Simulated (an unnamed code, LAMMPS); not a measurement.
# Glassy 67P2O5-33MgO (mol %) (80 atoms): cheaper and dearer calculations compared

Aim: see how far forces, energy, pressure and gap of glassy 67P2O5-33MgO (mol %) (80 atoms) move when the settings change, and what each change costs. A setting counts as converged where the r.m.s. difference of forces stays under 1 % of the r.m.s. force.

Program: the unnamed code. Level of theory: Kohn-Sham DFT, PBE, PAW (set soft_2), plane waves. Results are calculated unless marked as measured.

## Step 1: Set-up

The cell holds 80 atoms: 20 P, 5 Mg and 55 O. Its edges and angles: a = 10.705 Å, b = 10.705 Å, c = 10.705 Å, α = 90.0°, β = 90.0°, γ = 90.0°. 80 atoms (20 P, 5 Mg, 55 O) placed at random at 2.19 g/cm³, melted at 4000 K for 10 ps at fixed volume with the Morse and Coulomb pair potential with partial charges (Pedone, Malavasi, Menziani, Cormack and Segre, J. Phys. Chem. B 110, 11780 (2006)). Quenched from 4000 K to 300 K at 25 K/ps and fixed volume, held 5 ps.

Limits known from the start: The quench rate of 25 K/ps is orders of magnitude faster than experiment, which tends to freeze in extra defects. The network of bonds at the start is that of the classical potential that made the cell, and needn't be the one that DFT or experiment would give. The Brillouin zone is sampled at Γ only, in a cell whose shortest periodic width is 11 Å.

## Step 2: Making the structure

A classical potential makes the cell.

This step: classical MD, Morse and Coulomb pair potential with partial charges (Pedone, Malavasi, Menziani, Cormack and Segre, J. Phys. Chem. B 110, 11780 (2006)) (LAMMPS 22 Jul 2025 - Update 4).

in.lmp reads:

```
# melt-quench of P20Mg5O55
units metal
atom_style charge
boundary p p p
region box block 0 10.7052 0 10.7052 0 10.7052
create_box 3 box
mass 1 30.9738   # P
mass 2 24.3050   # Mg
mass 3 15.9990   # O
create_atoms 1 random 20 317138 NULL overlap 1.5 maxtry 2000
create_atoms 2 random 5 317145 NULL overlap 1.5 maxtry 2000
create_atoms 3 random 55 317152 NULL overlap 1.5 maxtry 2000
pair_style hybrid/overlay pedone 5.5 coul/long 8.0
pair_coeff * * coul/long
pair_coeff 1 3 pedone 0.831326 2.585833 1.800790 1   # P-O
pair_coeff 2 3 pedone 0.038908 2.281000 2.586153 5   # Mg-O
pair_coeff 3 3 pedone 0.042395 1.379316 3.618701 22   # O-O
set type 1 charge 3
set type 2 charge 1.2
set type 3 charge -1.2
kspace_style pppm 1.0e-4
neigh_modify delay 0 every 1 check yes
thermo_style custom step time temp pe press density
thermo_modify norm yes
timestep 0.002
thermo 100
min_style cg
minimize 1e-4 1e-4 200 2000
reset_timestep 0
velocity all create 4000 317139 mom yes dist gaussian
fix lim all nve/limit 0.05
fix lan all langevin 4000 4000 0.2 317140 zero yes
thermo 500
run 1000 post no
# [... 7 lines left out ...]
fix md all nvt temp 4000 300 0.2
run 74000 post no
unfix md
thermo 1250
fix md all nvt temp 300 300 0.2
run 2500 post no
unfix md
write_dump all custom glass.dump id type xs ys zs modify sort id
```

The run is started by

```bash
$ lmp -in in.lmp -log none -nocite
```

Numbers of over 12 decimals in the logs are rounded to 6 here.

Output:

```text
LAMMPS (22 Jul 2025 - Update 4)
Created orthogonal box = (0 0 0) to (10.7052 10.7052 10.7052)
Created 20 atoms
Created 5 atoms
Created 55 atoms
PPPM initialization ...
  G vector (1/distance) = 0.3838955
  grid = 12 12 12
  estimated relative force accuracy = 6.7697704e-05
   Step          Time           Temp          PotEng         Press         Density
         0   0              0             -2.2162314      553964.73      2.193983
       100   0.2            0             -20.759296     -11454.513      2.193983
       112   0.224          0             -20.832326     -26778.309      2.193983
Minimization stats:
  Stopping criterion = energy tolerance
  Energy initial, next-to-last, final =
     -2.21623139705367   -20.830340083292  -20.8323260643999
  Force two-norm initial, final = 352.27174 3.5805657
  Iterations, force evaluations = 112 163
   Step          Time           Temp          PotEng         Press         Density
         0   0              4000          -20.832326      8783.7142      2.193983
       500   1              1854.0285     -20.663441     -9982.6859      2.193983
      1000   2              2085.015      -20.724925      14789.838      2.193983
   Step          Time           Temp          PotEng         Press         Density
      1000   2              2085.015      -20.724925      14789.838      2.193983
      1666   3.332          4598.2002     -20.42163      -7364.2905      2.193983
      2499   4.998          3623.7264     -20.408387      13924.214      2.193983
      3332   6.664          3995.1657     -20.358567     -13527.375      2.193983
      4165   8.33           4062.791      -20.32336       9349.2039      2.193983
      4998   9.996          4086.0756     -20.396579      22070.358      2.193983
[... 2 lines left out ...]
   Step          Time           Temp          PotEng         Press         Density
[... 11 lines left out ...]
     80000   160            303.02951     -20.954282     -4468.7586      2.193983
   Step          Time           Temp          PotEng         Press         Density
     80000   160            303.02951     -20.954282     -4468.7586      2.193983
     81250   162.5          357.8089      -20.960482     -12524.875      2.193983
     82500   165            359.23787     -20.955661     -14265.112      2.193983
```

## Step 3: Plane-wave single point

The first run fixes the reference, at a cutoff of 420 eV.

input.yaml reads:

```yaml
crystal:
  lattice:
    - [10.7052, 0.0, 0.0]
    - [0.0, 10.7052, 0.0]
    - [0.0, 0.0, 10.7052]
  atoms:
    - { symbol: P, position: [0.12455, 0.4113, 0.11039] }
    - { symbol: P, position: [0.67438, 0.02423, 0.0483] }
    - { symbol: P, position: [0.20369, 0.54753, 0.67655] }
    - { symbol: P, position: [0.36163, 0.06213, 0.7077] }
    - { symbol: P, position: [0.72918, 0.78334, 0.59697] }
    - { symbol: P, position: [0.10716, 0.91423, 0.13836] }
    - { symbol: P, position: [0.35997, 0.94843, 0.44777] }
    - { symbol: P, position: [0.56943, 0.19742, 0.84963] }
    - { symbol: P, position: [0.99734, 0.89234, 0.64918] }
    - { symbol: P, position: [0.67917, 0.52763, 0.12587] }
    - { symbol: P, position: [0.28828, 0.66246, 0.4268] }
    - { symbol: P, position: [0.31794, 0.66653, 0.90468] }
    - { symbol: P, position: [0.7753, 0.69578, 0.34114] }
    - { symbol: P, position: [0.03511, 0.5616, 0.34628] }
    - { symbol: P, position: [0.96448, 0.15942, 0.55244] }
    - { symbol: P, position: [0.11108, 0.16665, 0.00029] }
    - { symbol: P, position: [0.22636, 0.28065, 0.57132] }
    - { symbol: P, position: [0.77048, 0.33006, 0.67958] }
    - { symbol: P, position: [0.55812, 0.08963, 0.29906] }
    - { symbol: P, position: [0.04446, 0.76771, 0.90678] }
    - { symbol: Mg, position: [0.91234, 0.49699, 0.92456] }
    - { symbol: Mg, position: [0.61271, 0.74581, 0.89422] }
    - { symbol: Mg, position: [0.38948, 0.37845, 0.29315] }
    - { symbol: Mg, position: [0.86042, 0.04306, 0.28554] }
    - { symbol: Mg, position: [0.4074, 0.40358, 0.0317] }
    - { symbol: O, position: [0.41294, 0.76063, 0.87548] }
    - { symbol: O, position: [0.10209, 0.85476, 0.563] }
    - { symbol: O, position: [0.26854, 0.6136, 0.56072] }
    - { symbol: O, position: [0.91184, 0.63919, 0.33242] }
    - { symbol: O, position: [0.02565, 0.84582, 0.78417] }
    - { symbol: O, position: [0.86513, 0.24556, 0.60941] }
    - { symbol: O, position: [0.62571, 0.11445, 0.94468] }
    - { symbol: O, position: [0.85045, 0.409, 0.76651] }
    - { symbol: O, position: [0.25108, 0.02506, 0.41277] }
    - { symbol: O, position: [0.73643, 0.69753, 0.4759] }
    - { symbol: O, position: [0.4765, 0.11606, 0.7712] }
    - { symbol: O, position: [0.26649, 0.99623, 0.788] }
    - { symbol: O, position: [0.93872, 0.67731, 0.9181] }
    - { symbol: O, position: [0.01809, 0.14255, 0.90434] }
    - { symbol: O, position: [0.77025, 0.83369, 0.30425] }
    - { symbol: O, position: [0.38773, 0.98436, 0.5839] }
    - { symbol: O, position: [0.64436, 0.60813, 0.01214] }
    - { symbol: O, position: [0.80226, 0.4719, 0.08629] }
    - { symbol: O, position: [0.23349, 0.21599, 0.95282] }
    - { symbol: O, position: [0.4968, 0.30238, 0.90752] }
    - { symbol: O, position: [0.70088, 0.61209, 0.24797] }
    - { symbol: O, position: [0.33428, 0.80447, 0.43499] }
    - { symbol: O, position: [0.97213, 0.03243, 0.62966] }
    - { symbol: O, position: [0.28478, 0.31947, 0.44933] }
    - { symbol: O, position: [0.48414, 0.20419, 0.28079] }
    - { symbol: O, position: [0.25071, 0.39138, 0.16167] }
    - { symbol: O, position: [0.13101, 0.0502, 0.08148] }
    - { symbol: O, position: [0.15865, 0.63969, 0.37014] }
    - { symbol: O, position: [0.68787, 0.10188, 0.35124] }
    - { symbol: O, position: [0.95093, 0.13369, 0.41871] }
    - { symbol: O, position: [0.0449, 0.84575, 0.02489] }
    - { symbol: O, position: [0.35088, 0.57968, 0.00903] }
    - { symbol: O, position: [0.02724, 0.47544, 0.45345] }
    - { symbol: O, position: [0.01383, 0.92394, 0.24376] }
    - { symbol: O, position: [0.05727, 0.4873, 0.22317] }
    - { symbol: O, position: [0.67766, 0.72152, 0.71186] }
    - { symbol: O, position: [0.0881, 0.60574, 0.7122] }
    - { symbol: O, position: [0.2269, 0.84848, 0.16375] }
    - { symbol: O, position: [0.18349, 0.72475, 0.90883] }
    - { symbol: O, position: [0.09647, 0.47483, 0.99127] }
    - { symbol: O, position: [0.86784, 0.83311, 0.61825] }
    - { symbol: O, position: [0.58618, 0.04084, 0.15906] }
    - { symbol: O, position: [0.79986, 0.06458, 0.09643] }
    - { symbol: O, position: [0.6781, 0.89302, 0.98998] }
    - { symbol: O, position: [0.09426, 0.21902, 0.57006] }
    - { symbol: O, position: [0.30877, 0.18768, 0.64601] }
    - { symbol: O, position: [0.67122, 0.25473, 0.75845] }
    - { symbol: O, position: [0.29582, 0.57696, 0.78674] }
    - { symbol: O, position: [0.46896, 0.99148, 0.36296] }
    - { symbol: O, position: [0.57347, 0.43982, 0.1538] }
    - { symbol: O, position: [0.37391, 0.57173, 0.3642] }
    - { symbol: O, position: [0.69581, 0.4021, 0.58812] }
    - { symbol: O, position: [0.20933, 0.40614, 0.64396] }
    - { symbol: O, position: [0.07001, 0.27849, 0.0891] }
    - { symbol: O, position: [0.64483, 0.89391, 0.57306] }
kpoints:
  mp_grid: { grid: [1, 1, 1] }
hamiltonian:
  xc: pbe
scf:
  occupations: { method: fixed }
output:
  forces: true
  stress: true
  populations: intrinsic
  dos:
    method: { smearing: { sigma: 0.08 } }
    de: 0.1
    projected: { site_lists: { Mg: [Mg], O: [O], P: [P] } }
  eigenvalues: true
  write_density: true
  write_potential: true
  volumetric_format: npy
  elf: true
```

The run is started by

```bash
$ dft run input.yaml --threads 4 --pin off --max-ram 8192MiB --backend cpu --events-out ev --progress --plain --runs-dir out
```

Output:

```text
Engine: dft, x86_64-unknown-linux-gnu
Pseudopotentials: kind: paw
Pseudopotential: P, paw, valence charge 5, recommended cutoff 420 eV (normal), P.paw
Pseudopotential: Mg, paw, valence charge 10, recommended cutoff 420 eV (normal), Mg.paw
Pseudopotential: O, paw, valence charge 6, recommended cutoff 420 eV (normal), O.paw
[... 5 lines on functional and potentials left out ...]
Crystal: 80 atoms, lattice volume = 1226.830 Å³
Basis set: ecut = 420 eV, 23871 PW (Γ), exchange–correlation on 144×144×144 points (8 copies of the dense FFT grid, shifted against one another)
Bands: 320, of which v1, the nominal top of the filled ones, is band 240 counted from 1 (239 counted from 0)
Symmetry: 1 space group operations
Space group: P1 (ITA 1), of the structure as read, at distance tolerance 1.1e-4 Å
k-points: 1
[... 7 lines on functional and potentials left out ...]
Initial density: superposition of atomic densities (neutral atoms: chi_scale 0, normalization atom), corrected by the library's trained network
Initial wavefunctions: pseudopotential atomic-orbital guess
Functional: x = pbe(κ = 0.804, μ = 0.219515), c = pbe(β = 0.066725)
SCF iter   1: F=—  HF=-55963.509999 eV  |F-HF|=—  |Δ(HF+E_count)|=         —  Δρ=5.04e-3  dr2=4.92e-1  ethr=1.77e-3  ⟨swp⟩=6.0  Hψ=1265  notcnv=0  defer=77
preconditioner: auto → Resta (q_TF=auto, 2.333 Å⁻¹)  ε∞=2.8  [insulator: Δε(μ)=2.684 eV  Ē_g=16.351 eV  n_scr=250 (ndim 8)  ℏωp=22.2 eV  f_vac=0.265  ε∞_Penn≈2.8]
SCF iter   2: F=—  HF=-55963.389898 eV  |F-HF|=—  |Δ(HF+E_count)|=   1.20e-1  Δρ=2.66e-3  dr2=1.14e-1  ethr=1.03e-4  ⟨swp⟩=3.0  Hψ=546  notcnv=0  defer=78
SCF iter   3: F=—  HF=-55963.362334 eV  |F-HF|=—  |Δ(HF+E_count)|=   2.76e-2  Δρ=1.20e-3  dr2=3.93e-2  ethr=2.38e-5  ⟨swp⟩=4.0  Hψ=439  notcnv=0  defer=78
SCF iter   4: F=—  HF=-55963.349273 eV  |F-HF|=—  |Δ(HF+E_count)|=   1.31e-2  Δρ=5.37e-4  dr2=4.35e-3  ethr=8.19e-6  ⟨swp⟩=4.0  Hψ=530  notcnv=0  defer=78
SCF iter   5: F=—  HF=-55963.348408 eV  |F-HF|=—  |Δ(HF+E_count)|=   8.65e-4  Δρ=2.81e-4  dr2=8.96e-4  ethr=9.06e-7  ⟨swp⟩=2.0  Hψ=597  notcnv=0  defer=78
SCF iter   6: F=—  HF=-55963.348330 eV  |F-HF|=—  |Δ(HF+E_count)|=   7.82e-5  Δρ=8.95e-5  dr2=7.90e-5  ethr=1.87e-7  ⟨swp⟩=3.0  Hψ=452  notcnv=0  defer=78
SCF iter   7: F=—  HF=-55963.349954 eV  |F-HF|=—  |Δ(HF+E_count)|=   1.62e-3  Δρ=4.22e-5  dr2=1.80e-5  ethr=1.65e-8  ⟨swp⟩=3.0  Hψ=618  notcnv=0  defer=78
SCF iter   8: F=—  HF=-55963.349956 eV  |F-HF|=—  |Δ(HF+E_count)|=   1.38e-6  Δρ=1.18e-5  dr2=1.58e-6  ethr=3.75e-9  ⟨swp⟩=3.0  Hψ=508  notcnv=0  defer=78
SCF iter   9: F=—  HF=-55963.349957 eV  |F-HF|=—  |Δ(HF+E_count)|=   8.28e-7  Δρ=7.00e-6  dr2=5.31e-7  ethr=3.29e-10  ⟨swp⟩=3.0  Hψ=440  notcnv=0  defer=78
SCF iter  10: F=-55963.349957 eV  HF=-55963.349957 eV  |F-HF|=2.42e-9  |Δ(HF+E_count)|=   7.44e-9  Δρ=2.41e-6  dr2=6.95e-8  ethr=2.08e-11  ⟨swp⟩=28.0  Hψ=4028  notcnv=0
SCF 1 converged in 10 iterations: F = -55963.349957 eV  dr2 = 6.95e-8
  greatest PAW one-centre occupation: 1.000 electrons in one spin orbital (limit 2), on the Mg atom at site 20 (counted from 0), in its partial waves of l = 0
WARN: The input density's exchange-correlation potential varies sharply where the density is thin. Do not read a vacuum level from v_tot or v_xc, or from such a field of the output density. On a cell that repeats whose density bears no net charge and no dipole along the vacuum's axis use v_es (v_loc + v_h of the components); [...]
SCF converged after 10 iterations
Free energy (F): -55963.349957 eV
Harris-Foulkes:  -55963.349957 eV  (|F-HF|=2.42e-9)
Internal energy: -55963.349957 eV  (E = F + TS)
E sigma→0 (E₀):  -55963.349957 eV
Fermi energy:    3.057690 eV
--- Per-component energies (eV) ---
  E_band       = -4790.403109
  E_kinetic    = 11725.634293
  E_local      = -44944.970566  (includes V_loc(G=0)·N_el)
  E_nonlocal   = 3728.058633
  E_hartree    = 16815.662452
  E_xc         = -5464.982470
  E_vxc        = -6621.549730  (∫ρ·V_xc dr)
  E_paw        = -21584.526515  (= ΣΔE_a)
  E_vpaw       = -2309.042488  (= ΣTr[D̂ρ^β])
  E_aug_tail   = 0.139525  (compensation charges beyond the density's cutoff)
  E_ewald      = -16238.365307
  E_smearing   = -0.000000  (= −TS)
  E_closure    = 0.000000  (closes the sum)
  Σ components = -55963.349957   (vs F -55963.349957, Δ=0.00e0)
--- Forces (eV/Å), atoms counted from 1 ---
  atom   1  P     -1.81378693    -0.60092323    -0.73095292
  atom   2  P      4.35185338    -4.17829831     1.15944049
  atom   3  P      0.43282913     2.07504116     0.64357575
  atom   4  P     -5.78109610    -2.83322828     0.86524067
  atom   5  P     -4.14697889     4.02425947     2.00612822
  atom   6  P      1.81555175     0.80580614     3.02875413
  atom   7  P     -4.15707732     3.36662811    -2.27937987
  atom   8  P     -0.94873867     4.77080915    -1.04103179
  atom   9  P      3.15531698    -3.36991469    -3.62403608
  atom  10  P      0.65409731     0.59564823    -4.22081633
  atom  11  P      1.60792379    -1.22481456    -0.81654773
  atom  12  P      0.16606258    -0.96140700     0.45542888
  atom  13  P      0.60693627     5.28770392    -4.37876588
  atom  14  P     -0.22809340    -2.91723493     2.39058722
[...]
atom  79  O     -2.57859380     0.43841980     3.41529589
  atom  80  O      1.10168451    -0.42006428    -0.97455102
  max |Σ_I F_I| component: 8.87e-5 eV/Å
--- Stress (GPa, compression-positive) ---
        1.305258      -0.641857       0.964674
       -0.641858       0.355159      -0.837033
        0.964674      -0.837032       2.303459
  P = ⅓ Tr σ = 1.3213 GPa (13.213 kbar)
--- Band table (eV) ---
  k-point 0: bands = ["-73.3735", "-72.8520", "-71.7993", "-71.6114", [... 304 levels ...], "11.4306", "11.4633", "11.5632", "11.5802", "11.6575", "11.6953", "11.7111", "11.7460", "11.7956", "11.8533", "11.9700", "12.0021"]
--- intrinsic populations: 80 sites ---
  site symbol       q [e]
     0      P      2.7840
     1      P      2.8027
     2      P      2.7795
[...]
79      O      7.0299
  spilling = 0.000000 (of n_electrons = 480.000000)
```

It took 12 s on 4 threads of Intel Xeon 6975P-C (Granite Rapids), shared host; peak memory 1.4 GiB; 41 s of CPU time.

The program notes that the exchange-correlation potential is rough where the density is thin.

Numbers from this run:

| Property | Result |
| --- | --- |
| free energy | -55963.3500 eV |
| free energy per atom | -699.5419 eV/atom |
| SCF cycles | 10 |
| pressure | 1.321 GPa |
| r.m.s. force component | 1.699 eV/Å |
| longest force | 6.892 eV/Å |
| Fermi energy | 3.058 eV |
| gap (highest filled to lowest empty level) | 1.909 eV |

The r.m.s. force component of 1.7 eV/Å and the pressure of 1.3 GPa set the scale for the differences below.

## Step 4: Norm-conserving potentials (1240 eV)

The potentials are swapped, which tests an error that a higher cutoff doesn't remove. Both sets freeze the same number of core electrons. Besides, the cutoff goes from 420 to 1240 eV.

This step: Kohn-Sham DFT, PBE, norm-conserving pseudopotentials, plane waves (unnamed code).

input.yaml, the sections that differ from step 3:

```yaml
hamiltonian:
  xc: pbe
  pseudopotentials: { kind: nc }
output:
  forces: true
  stress: true
  populations: true
  dos:
    method: { smearing: { sigma: 0.08 } }
    de: 0.1
    projected: { site_lists: { Mg: [Mg], O: [O], P: [P] } }
  eigenvalues: true
# crystal, kpoints, scf: as in step 3
```

Output:

```text
[...]
Crystal: 80 atoms, lattice volume = 1226.830 Å³
Basis set: ecut = 1240 eV, 121481 PW (Γ), exchange–correlation on 250×250×250 points (8 copies of the dense FFT grid, shifted against one another)
Bands: 320, of which v1, the nominal top of the filled ones, is band 240 counted from 1 (239 counted from 0)
Symmetry: 1 space group operations
[...]
k-points: 1
[...]
SCF iter   1: F=—  HF=-37461.407509 eV  |F-HF|=—  |Δ(HF+E_count)|=         —  Δρ=1.24e-1  dr2=1.77e2  ethr=3.10e-3  ⟨swp⟩=6.0  Hψ=1355  notcnv=0  defer=78
[...]
SCF iter  12: F=—  HF=-37403.757133 eV  |F-HF|=—  |Δ(HF+E_count)|=   1.27e-7  Δρ=4.47e-6  dr2=1.96e-7  ethr=3.95e-10  ⟨swp⟩=3.0  Hψ=456  notcnv=0  defer=78
SCF iter  13: F=-37403.757133 eV  HF=-37403.757133 eV  |F-HF|=1.13e-8  |Δ(HF+E_count)|=   3.11e-8  Δρ=1.63e-6  dr2=3.10e-8  ethr=2.08e-11  ⟨swp⟩=23.0  Hψ=2746  notcnv=0
SCF 1 converged in 13 iterations: F = -37403.757133 eV  dr2 = 3.10e-8
SCF converged after 13 iterations
Free energy (F): -37403.757133 eV
[...]
Internal energy: -37403.757133 eV  (E = F + TS)
E sigma→0 (E₀):  -37403.757133 eV
Fermi energy:    3.036822 eV
[...]
Σ components = -37403.757133   (vs F -37403.757133, Δ=0.00e0)
--- Forces (eV/Å), atoms counted from 1 ---
  atom   1  P     -1.78228052    -0.60273385    -0.73326932
  atom   2  P      4.35698642    -4.18014376     1.16055022
  atom   3  P      0.42622991     2.07011549     0.64701682
  atom   4  P     -5.74199645    -2.81756830     0.85594384
[...]
atom  80  O      1.07992360    -0.38362488    -0.99098565
  max |Σ_I F_I| component: 2.58e-4 eV/Å
--- Stress (GPa, compression-positive) ---
        1.362044      -0.651765       0.955734
       -0.651765       0.408462      -0.841045
        0.955734      -0.841045       2.356079
  P = ⅓ Tr σ = 1.3755 GPa (13.755 kbar)
--- Band table (eV) ---
[...]
--- Löwdin populations: 80 sites ---
  site symbol       q [e]
     0      P      2.7787
     1      P      2.7948
     2      P      2.7687
[...]
79      O      6.8823
  spilling = 0.016117 (of n_electrons = 480.000000)
```

The job ended after 47 s (4 threads; peak memory 5.2 GiB; 2.9 min of CPU time).

Forces differ from the reference by 14 meV/Å r.m.s., 0.83 % of their size; the pressure by +0.054 GPa and the gap by -0.032 eV. It took 47 s and 13 cycles; the reference's time can't be set against it, since the two runs asked for unlike analyses.

(Continued in part 2 of 3.)

[Logs are printed without paths, hosts, clocks, repeated set-up lines and the standing remarks that a program may print on its own settings, such as how far it seeks lower states.]

[Hosts, paths, dates, database ids (printed as entryN), source tags and the programs' standing remarks are cut or masked in the printed files.]
